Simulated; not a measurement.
# Direct or indirect: CaH2O2 sheet (P-3m1)

```xyz
5
Lattice="3.6295 -0.0001 0.0000 1.8147 3.1433 0.0000 0.0000 0.0000 19.2000" Properties=species:S:1:pos:R:3 pbc="T T T"
Ca    1.8145    1.0476    9.6000
O    -0.0002   -0.0001   10.7334
O     3.6293    2.0954    8.4666
H     5.4439    3.1431   11.7000
H     3.6293    2.0954    7.5000
```

Method: PBE, independent particles, without spin-orbit coupling, line width 0.05 eV (Gaussian). The band structure gives a fundamental gap of 3.72 eV. The spectrum of vertical transitions near the edge:

| E (eV) | absorbance (%), E ∥ xy |
| --- | --- |
| 3.24 | 0.00 |
| 3.36 | 0.00 |
| 3.48 | 0.00 |
| 3.60 | 0.00 |
| 3.72 | 0.51 |
| 3.84 | 0.91 |
| 3.96 | 0.84 |
| 4.08 | 0.77 |
| 4.20 | 0.72 |
| 4.32 | 0.67 |
| 4.44 | 0.62 |
| 4.56 | 0.59 |
| 4.68 | 0.55 |
| 4.80 | 0.53 |
| 4.92 | 0.50 |

(1) Is the gap direct or indirect, and about where do vertical transitions set in?

Results:

(1) Direct: the band path has its least direct gap at the fundamental one, 3.72 eV, and the curves rise from there. Lines are broadened by 0.05 eV, which spreads the edge.

Cells made by substitution are models, which may or may not match a known phase.

Run times and hardware (PBE, CaH2O2, 5 atoms, cutoff 420 eV), all on 4 threads of Intel Xeon Platinum 8375C at 2.90GHz (Ice Lake), shared host:

| run | k-mesh | dense mesh | wall time |
| --- | --- | --- | --- |
| cell relaxation | 9×9×1 | – | 14 s |
| SCF and bands | 8×8×1 | – | 2.4 s |
| SCF and optical response | 8×8×1 | 12×12×1 | 15 s |

[Logs are printed without paths, hosts, clocks, repeated set-up lines and the standing remarks that a program may print on its own settings, such as how far it seeks lower states.]
